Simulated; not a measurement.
# Phonon-limited resistivity of ScS (Fm-3m), part 2 of 4

How good a conductor is ScS (Fm-3m) when only phonons scatter, and how much computing does the answer need?

DFT PBEsol, scalar-relativistic, plane waves, PAW.

So far. Step 2 (Relaxation): The largest force is now zero by symmetry and the largest stress component 0.0019 GPa, small enough for phonons. The relaxed cell has a = 5.146 Å (conventional setting).

## Step 3: Phonons by linear response: q 2×2×2, k 6×6×6

Before any scattering is computed, the phonons show whether the structure is a minimum.

input.yaml

```yaml
crystal:
  lattice:
    - [0.0, 2.5731822056, 2.5731822056]
    - [2.5731822056, 0.0, 2.5731822056]
    - [2.5731822056, 2.5731822056, 0.0]
  atoms:
    - { symbol: Sc, position: [0.5, 0.5, 0.5] }
    - { symbol: S, position: [0.0, 0.0, 0.0] }
kpoints:
  mp_grid: { grid: [6, 6, 6] }
hamiltonian:
  xc: pbesol
scf:
  occupations: { method: methfessel_paxton, width: 0.2 }
output:
  eigenvalues: true
phonons:
  method: dfpt
  qmesh: [2, 2, 2]
  temperatures: { t_max: 1000, t_step: 50 }
  qpath:
    path:
      - [[0.0, 0.0, 0.0], [0.5, 0.0, 0.5], [0.625, 0.25, 0.625]]
      - [[0.375, 0.375, 0.75], [0.0, 0.0, 0.0], [0.5, 0.5, 0.5], [0.5, 0.25, 0.75], [0.5, 0.0, 0.5]]
    npoints: 10
```

Command:

```sh
dft run input.yaml --threads 4 --pin off --max-ram 10240MiB --backend cpu --events-out ev --progress --plain --runs-dir out
```

Numbers of over 12 decimals in the logs are rounded to 6 here.

Log:

```text
[...]
Crystal: 2 atoms, lattice volume = 34.075 Å³
Basis set: ecut = 420 eV, 645 PW (Γ), exchange–correlation on 50×50×50 points (8 copies of the dense FFT grid, shifted against one another)
Bands: 13, of which v1, the nominal top of the filled ones, is band 9 counted from 1 (8 counted from 0)
Symmetry: 48 space group operations
k-points: 16 of 216
[...]
SCF iter   1: F=—  HF=-3000.297930 eV  |F-HF|=—  |Δ(HF+E_count)|=         —  Δρ=4.18e-3  dr2=7.25e-3  ethr=1.77e-3  ⟨swp⟩=5.8  Hψ=2407  notcnv=0
[...]
SCF iter   7: F=-3000.294671 eV  HF=-3000.294671 eV  |F-HF|=3.18e-12  |Δ(HF+E_count)|=  2.54e-10  S|Δr|=    0.00e0  Δρ=9.76e-8  dr2=3.44e-12  ethr=1.00e-12  ⟨swp⟩=6.9  Hψ=1379  notcnv=0
SCF 1 converged in 7 iterations: F = -3000.294671 eV  dr2 = 3.44e-12
[...]
phonons: the bands overlap, so this run is a metal and interpolates without the dipole-dipole term. If the crystal is really an insulator or semiconductor, its LO-TO splitting is missing
NSCF: frozen V_eff on 16 k-points
[...]
DFPT response loops at q = (0, 0, 0) (fractional): preconditioner auto → Kerker (q_TF=auto, 2.430 Å⁻¹) (partly filled bands, converged f_vac=0.000); β = 1.00, the filter's whole step (`scf.mixing.beta` (0.50) is not read by the response loops under this deck's `scf.mixing.preconditioner`; to damp them name `kerker` or `kerker_dos`, under which they read `scf.mixing.beta`, and type it under 1.00, their step now; both keys bind the ground state too); Broyden in place of MSR1
[...]
SCF converged after 7 iterations
Stability not checked: this state was not tested for a lower state beside it, because cold or Methfessel-Paxton smearing, or corrected tetrahedra, fill the levels in a way that the test cannot read (fill_not_monotonic; see scf.lower_state_search)
Free energy (F): -3000.294671 eV
[...]
Internal energy: -3000.295644 eV  (E = F + TS)
E sigma→0 (E₀):  -3000.294914 eV
Entropy (-TS):   0.000973 eV (0.487 meV/atom)
Fermi energy:    12.535348 eV
[...]
--- Band table (eV; the first three rows and the last of 16) ---
  k-point 0: bands = [... 5 lower, 9.5926, 9.5926, 9.5926, 12.1670, 12.1670, 12.1670, 12.6920, 12.6920, ... 4 higher]
  k-point 1: bands = [... 5 lower, 8.0038, 8.7927, 8.7927, 12.5757, 12.6144, 12.6144, 13.8779, 13.8779, ... 4 higher]
  k-point 2: bands = [... 5 lower, 5.8630, 7.8427, 7.8427, 13.2856, 13.6186, 13.6186, 15.9387, 15.9387, ... 4 higher]
  k-point 15: bands = [... 5 lower, 6.3607, 7.2419, 7.3464, 12.0563, 14.2924, 14.3012, 14.9021, 15.0829, ... 4 higher]
--- Phonons (Γ-DFPT): 2 representative perturbations + reference (Σ response iterations 6) ---
  ASR residual: 6.346e-5 → 0.000e0 eV/Å²; symmetrization residual: 8.669e-7 eV/Å²
  ASR residual per site (eV/Å²): 5.83e-5 6.35e-5
  Γ frequencies (cm⁻¹): 0.00 0.00 0.00 331.60 331.60 331.60
--- Phonons (arbitrary-q DFPT): 3 irreducible q on the 2×2×2 mesh ---
  q = [0.0000, 0.0000, 0.0000] (star 1, of the zone-centre solve; hermiticity 2.29e-7, symmetrization 2.80e-13): -0.00 -0.00 -0.00 331.60 331.60 331.60
  q = [0.0000, 0.0000, -0.5000] (star 4, 2 solved perturbations on 68 of 216 k-point pairs; hermiticity 2.81e-14, symmetrization 1.48e-13): 104.93 192.76 192.76 287.51 287.51 325.14
  q = [0.0000, -0.5000, -0.5000] (star 3, 4 solved perturbations in 152 linear systems a pass and spin channel, the states on 46 of 216 k-point pairs; hermiticity 5.29e-7, symmetrization 6.86e-14): 112.38 112.38 115.60 321.30 321.30 330.02
  sum rule: each row above includes the acoustic sum rule's correction from the zone centre's row sums; it moved no ω² by more than (0.73 cm⁻¹)²
  mesh force constants: q→R imaginary residual 3.82e-17; ASR residual 6.346e-5 → 0.000e0 eV/Å²; symmetrization residual 5.329e-15 eV/Å²
  interpolated dispersion: 62 rows × 6 modes
  density of states and harmonic sums: on the 22×22×22 q-mesh, interpolated from the force constants of a 2×2×2 supercell (no non-analytic term)
  largest difference from the sums on the solved wave vectors: F 6.97e-2 eV, S 1.02e-4 and C_V 3.23e-5 eV/K
  zero-point energy: 0.083095 eV/cell   skipped modes (ω ≤ 0): 3   left out of the sums: 4.70e-5 of the cell's modes: C_V's classical limit lies that fraction below 3 k_B per atom; for a crystal, a wire or a layer, F and S can be off by more, and a phonons.interpolated_qmesh denser along its periods is the remedy for the sampling
```

Run time: 3.7 s. Hardware: 4 threads of Intel Xeon Platinum 8559C (Emerald Rapids), shared host; peak memory 0.54 GiB; 12 s of CPU time.

This step gave:

- zero point energy: 0.08310 eV/cell
- share of imaginary modes in the plain interpolation between solved wavevectors: 0
- highest frequency, solved or plainly interpolated: 333.6 cm⁻¹
- Debye temperature (second moment): 450 K

Solved on the 2×2×2 mesh alone; all other wavevectors are interpolated. Phonon branches along the path, in cm⁻¹:

```
    point  branch 1  branch 2  branch 3  branch 4  branch 5  branch 6
        Γ         0         0         0       332       332       332
  halfway        74        74       190       284       329       329
        X       112       112       116       321       321       330
  halfway       113       122       126       317       318       331
        U       105       140       158       305       312       332
jump to K       105       140       158       305       312       332
  halfway        69       144       177       292       308       332
        Γ         0         0         0       332       332       332
  halfway        99       129       129       313       313       322
        L       105       193       193       288       288       325
  halfway       109       152       191       286       311       326
        W       106       106       197       279       330       330
  halfway       110       111       153       305       324       331
        X       112       112       116       321       321       330
```

The phonon branches as a text plot (rows in cm⁻¹):

```
    327 |********************************************************
    313 |   *     **   *****    ****       ***        **      **
    299 |    **  *        ********            **   ***       *
    285 |      **           *  *                *************
    271 |                    **
    257 |
    243 |
    229 |
    215 |
    202 |                   ****                         ***
    188 |      **                               *********
    174 |    **  *         *    *             **    *       *
    160 |                 * ****                     *       *
    146 |         **     ***    **           *        **      *
    132 |   *          ***       *          *           *
    118 |           ****          **                          ***
    104 |         ***   ****      **       ********************
     90 |  *    **          ***            *
     76 |      *               *    *     *
     63 |    **                 **
     49 | * *                     **     *
     35 |  *                        **  *
     21 | *                          *  *
      7 |*                            **
         Γ           X  U|K            Γ         L        W     X
```

Lowest modes at the softest wavevector of the mesh. Modes at q = (0.000, 0.500, 0.000), with each element's share of the kinetic energy:

```
mode  frequency (cm⁻¹)  Sc %  S %
   1             104.9   100    0
   2             192.8   100    0
   3             192.8   100    0
   4             287.5     0  100
   5             287.5     0  100
   6             325.1     0  100
```

Displacements in mode 1 (104.9 cm⁻¹), the largest set to 1, in the home cell:
```
Sc1 -1.00  1.00 -1.00
S2   0.00  0.00  0.00
```

Displacements in mode 3 (192.8 cm⁻¹), the largest set to 1, in the home cell:
```
Sc1 0.00 1.00 1.00
S2  0.00 0.00 0.00
```

Among the solved wavevectors the lowest mode, translations apart, is 105 cm⁻¹, so these are real on this k mesh.

## Step 4: Resistivity: q 2×2×2, k 6×6×6, scattering 8×8×8

A first run on coarse meshes.

Edit input.yaml of step 3 so:

```diff
@@ -25 +25,6 @@
     npoints: 10
+  electrical_resistivity:
+    mesh: [8, 8, 8]
+    temperatures: [20.0, 50.0, 80.0, 100.0, 150.0, 200.0, 273.0, 300.0, 400.0, 500.0, 600.0, 800.0]
+  superconductivity: { mesh: [8, 8, 8], eliashberg_equations: false }
+  electron_occupations: "off"
```

Log:

```text
[...]
Crystal: 2 atoms, lattice volume = 34.075 Å³
Basis set: ecut = 420 eV, 645 PW (Γ), exchange–correlation on 50×50×50 points (8 copies of the dense FFT grid, shifted against one another)
Bands: 13, of which v1, the nominal top of the filled ones, is band 9 counted from 1 (8 counted from 0)
Symmetry: 48 space group operations
k-points: 16 of 216
[...]
SCF iter   1: F=—  HF=-3000.297930 eV  |F-HF|=—  |Δ(HF+E_count)|=         —  Δρ=4.18e-3  dr2=7.25e-3  ethr=1.77e-3  ⟨swp⟩=5.8  Hψ=2407  notcnv=0
[...]
SCF iter   7: F=-3000.294671 eV  HF=-3000.294671 eV  |F-HF|=3.18e-12  |Δ(HF+E_count)|=  2.54e-10  S|Δr|=    0.00e0  Δρ=9.76e-8  dr2=3.44e-12  ethr=1.00e-12  ⟨swp⟩=6.9  Hψ=1379  notcnv=0
SCF 1 converged in 7 iterations: F = -3000.294671 eV  dr2 = 3.44e-12
[...]
Bands: 17, of which v1, the nominal top of the filled ones, is band 9 counted from 1 (8 counted from 0)
SCF iter   1: F=—  HF=-3000.297930 eV  |F-HF|=—  |Δ(HF+E_count)|=         —  Δρ=4.18e-3  dr2=7.25e-3  ethr=1.77e-3  ⟨swp⟩=5.8  Hψ=1360  notcnv=0
[...]
SCF iter   7: F=-3000.294671 eV  HF=-3000.294671 eV  |F-HF|=2.27e-12  |Δ(HF+E_count)|=  2.54e-10  S|Δr|=    0.00e0  Δρ=9.74e-8  dr2=3.44e-12  ethr=1.00e-12  ⟨swp⟩=1.8  Hψ=702  notcnv=0
SCF 2 converged in 7 iterations: F = -3000.294671 eV  dr2 = 3.44e-12
[...]
SCF converged after 7 iterations
[...]
Free energy (F): -3000.294671 eV
[...]
Internal energy: -3000.295644 eV  (E = F + TS)
E sigma→0 (E₀):  -3000.294914 eV
Entropy (-TS):   0.000973 eV (0.487 meV/atom)
Fermi energy:    12.535348 eV
[...]
--- Band table (eV; the first three rows and the last of 16) ---
  k-point 0: bands = [... 5 lower, 9.5926, 9.5926, 9.5926, 12.1670, 12.1670, 12.1670, 12.6920, 12.6920, ... 4 higher]
  k-point 1: bands = [... 5 lower, 8.0038, 8.7927, 8.7927, 12.5757, 12.6144, 12.6144, 13.8779, 13.8779, ... 4 higher]
  k-point 2: bands = [... 5 lower, 5.8630, 7.8427, 7.8427, 13.2856, 13.6186, 13.6186, 15.9387, 15.9387, ... 4 higher]
  k-point 15: bands = [... 5 lower, 6.3607, 7.2419, 7.3464, 12.0563, 14.2924, 14.3012, 14.9021, 15.0829, ... 4 higher]
[...]
ASR residual: 6.585e-5 → 0.000e0 eV/Å²; symmetrization residual: 1.316e-7 eV/Å²
  ASR residual per site (eV/Å²): 6.33e-5 6.59e-5
  Γ frequencies (cm⁻¹): 0.00 0.00 0.00 331.60 331.60 331.60
--- Phonons (arbitrary-q DFPT): 3 irreducible q on the 2×2×2 mesh ---
[...]
interpolated dispersion: 62 rows × 6 modes
[...]
--- Electrical resistivity: potentials and phonons of a 2×2×2 supercell ---
  scattering by harmonic phonons alone, with no dipole-dipole term; scattering by other electrons, impurities, surfaces and spin disorder is left out, and so is spin–orbit coupling
  the resistivity is that of a variational response, whose dependence on the energy is improved iteratively
  at the Fermi level of each mesh (of a tensor a third of its trace):
           mesh   spin    states/(eV spin)  plasma energy (eV)         λ      λ_tr    ħω_log (meV)
          8×8×8                     0.5396              6.4207    0.8346    1.1433          16.971
          4×4×4                     0.5045              6.0728    0.7906    1.0892          16.993
  resistivity on the deck's mesh, µΩ·cm:
     T (K)       trace/3  mesh converged            xx            yy            zz    lowest order   relaxation time
     20.00     1.6672e-2              no     1.6672e-2     1.6672e-2     1.6672e-2       4.5690e-2         1.8181e-2
     50.00      1.2604e0             yes      1.2604e0      1.2604e0      1.2604e0        1.8991e0          1.1500e0
     80.00      4.4140e0              no      4.4140e0      4.4140e0      4.4140e0        5.3123e0          3.6548e0
    100.00      6.8575e0              no      6.8575e0      6.8575e0      6.8575e0        7.7787e0          5.5664e0
    150.00      1.3017e1              no      1.3017e1      1.3017e1      1.3017e1        1.3960e1          1.0462e1
    200.00      1.8945e1              no      1.8945e1      1.8945e1      1.8945e1        1.9987e1          1.5238e1
    273.00      2.7261e1              no      2.7261e1      2.7261e1      2.7261e1        2.8543e1          2.1964e1
    300.00      3.0271e1              no      3.0271e1      3.0271e1      3.0271e1        3.1657e1          2.4400e1
    400.00      4.1234e1              no      4.1234e1      4.1234e1      4.1234e1        4.3058e1          3.3274e1
    500.00      5.2017e1              no      5.2017e1      5.2017e1      5.2017e1        5.4334e1          4.2001e1
    600.00      6.2682e1              no      6.2682e1      6.2682e1      6.2682e1        6.5546e1          5.0636e1
    800.00      8.3753e1              no      8.3753e1      8.3753e1      8.3753e1        8.7886e1          6.7691e1
  mean free path at 20 K (of a tensor a third of its trace): 7467 nm by what each carries, 5450 by the Fermi surface alone
  Hall coefficient in a weak field at 20 K (a third of the trace): -2.128e-10 m³/C (how far it moves between the two finest meshes is not known); by each state's relaxation time: -2.167e-10 m³/C; by a constant relaxation time: -1.635e-10 m³/C
[...]
the resistivity times a path that all electrons share, by the Fermi surface of the deck's mesh alone (a third of the trace): 9.086e-16 Ω·m²
  not converged in the mesh (λ; λ_tr; the resistivity at 20 K by 16.91 %; the resistivity at 80 K by 4.52 %; the resistivity at 100 K by 5.19 %; the resistivity at 150 K by 5.48 %; the resistivity at 200 K by 5.53 %; the resistivity at 273 K by 5.60 %; the resistivity at 300 K by 5.64 %; the resistivity at 400 K by 5.84 %; the resistivity at 500 K by 6.13 %; the resistivity at 600 K by 6.49 %; the resistivity at 800  [...]
  vibrations of 8 cells: unjudged by the run; compare a larger repeat
  the changes of the potential over all sites missed a rigid shift's by 0.00 % (the site terms' by 0.04 %)
  between the force constants' wavevectors the phonons are obtained by Fourier interpolation alone: phonons.electron_occupations is off
--- Superconductivity: potentials and phonons of a 2×2×2 supercell ---
  pairing by harmonic phonons, in the closed forms alone; spin fluctuations are left out, and so is spin–orbit coupling
           mesh         λ    ħω_log (meV)  μ* declared at (meV)
          8×8×8    0.8346          16.971               20.752
          4×4×4    0.7906          16.993               20.083
  λ by the species' shares of the modes' patterns: Sc 0.6284, S 0.2062
  transition temperature on the deck's mesh (K), isotropic and anisotropic, restricted to the Fermi surface (FSR) and over the full bandwidth (FBW), and the last with the density of states resolved in a narrower window:
        μ*   McMillan   Allen–Dynes      iso. FSR      iso. FBW    aniso. FSR    aniso. FBW  narrow window
      0.08     11.306        11.940             -             -             -             -              -
      0.10     10.039        10.548             -             -             -             -              -
      0.12      8.815         9.223             -             -             -             -              -
      0.13      8.223         8.586             -             -             -             -              -
      0.14      7.644         7.968             -             -             -             -              -
      0.16      6.531         6.786             -             -             -             -              -
      0.20      4.518         4.670             -             -             -             -              -
  not judged without the Eliashberg equations: between neighbouring meshes, the two finest first, λ moves by 5.27 %
  vibrations of 8 cells: unjudged by the run; compare a larger repeat
[...]
```

It took 9.1 s on 4 threads; peak memory 0.57 GiB; 31 s of CPU time.

Numbers from this step:

```
resistivity at 300 K                 : 30.27 μΩ cm
coupling constant λ                  : 0.8346
density of states at the Fermi level : 0.5396 states/eV a spin and cell
log mean phonon energy ħω_log        : 16.97 meV
transport coupling constant λ_tr     : 1.143, 1.143, 1.143 (xx, yy, zz)
Drude plasma energy                  : 6.421, 6.421, 6.421 eV (xx, yy, zz)
resistivity times mean free path     : 9.086, 9.086, 9.086 × 10⁻¹⁶ Ω m² (xx, yy, zz)
second-moment phonon energy ħω₂      : 20.75 meV
coupling λ by branch                 : 0.369, 0.203, 0.15, 0.0414, 0.0384, 0.0338 (branches by rank of frequency)
```

The Eliashberg function α²F has structure finer than the step of the table below, so its rows give means over 2 meV, whole bins alone (the curve runs from 0.162 to 41.2 meV). Peaks (meV: height): α²F 13.1: 1.83, 18.6: 0.457, 23.1: 0.614, 35.7: 0.409, 40.5: 0.876; α²F tr 13.1: 3.23, 18.6: 0.715, 23.1: 0.845, 40.5: 0.895.

The Eliashberg function α²F by phonon energy; means over each step:

```
phonon energy (meV)      α²F   α²F tr
                  2   8.0e-5   6.4e-6
                  4  0.00112   2.5e-4
                  6   0.0143  0.00395
                  8   0.0431   0.0181
                 10    0.119   0.0975
                 12    0.525    0.788
                 14    0.555    0.915
                 16    0.211    0.295
                 18    0.387    0.597
                 20    0.269    0.421
                 22    0.335    0.485
                 24    0.324    0.438
                 26  0.00110  0.00122
                 28        0        0
                 30        0        0
                 32        0        0
                 34  0.00790  0.00927
                 36    0.260    0.279
                 38    0.274    0.270
                 40    0.500    0.487
```

Resistivity, by row:

```
T (K)  ρ_xx (μΩ cm)     ρ_yy     ρ_zz  ρ by Ziman's lowest order, mean  ρ by relaxation times, mean  within 2 % of the coarser mesh
   20       0.01667  0.01667  0.01667                          0.04569                      0.01818                              no
   50          1.26     1.26     1.26                            1.899                         1.15                             yes
   80         4.414    4.414    4.414                            5.312                        3.655                              no
  100         6.858    6.858    6.858                            7.779                        5.566                              no
  150         13.02    13.02    13.02                            13.96                        10.46                              no
  200         18.95    18.95    18.95                            19.99                        15.24                              no
  273         27.26    27.26    27.26                            28.54                        21.96                              no
  300         30.27    30.27    30.27                            31.66                         24.4                              no
  400         41.23    41.23    41.23                            43.06                        33.27                              no
  500         52.02    52.02    52.02                            54.33                           42                              no
  600         62.68    62.68    62.68                            65.55                        50.64                              no
  800         83.75    83.75    83.75                            87.89                        67.69                              no
```

By its own test the run is not converged in the mesh. λ = 0.835 and 30.3 μΩ cm at 300 K. The run's own test puts 6 % between its two finest meshes on the component of the resistivity at 300 K that moves most, so it is not converged.

[end of part 2 of 4]

[Logs are printed without paths, hosts, clocks, repeated set-up lines and the standing remarks that a program may print on its own settings, such as how far it seeks lower states.]

[Hosts, paths, dates, database ids (printed as entryN), source tags and the programs' standing remarks are cut or masked in the printed files.]
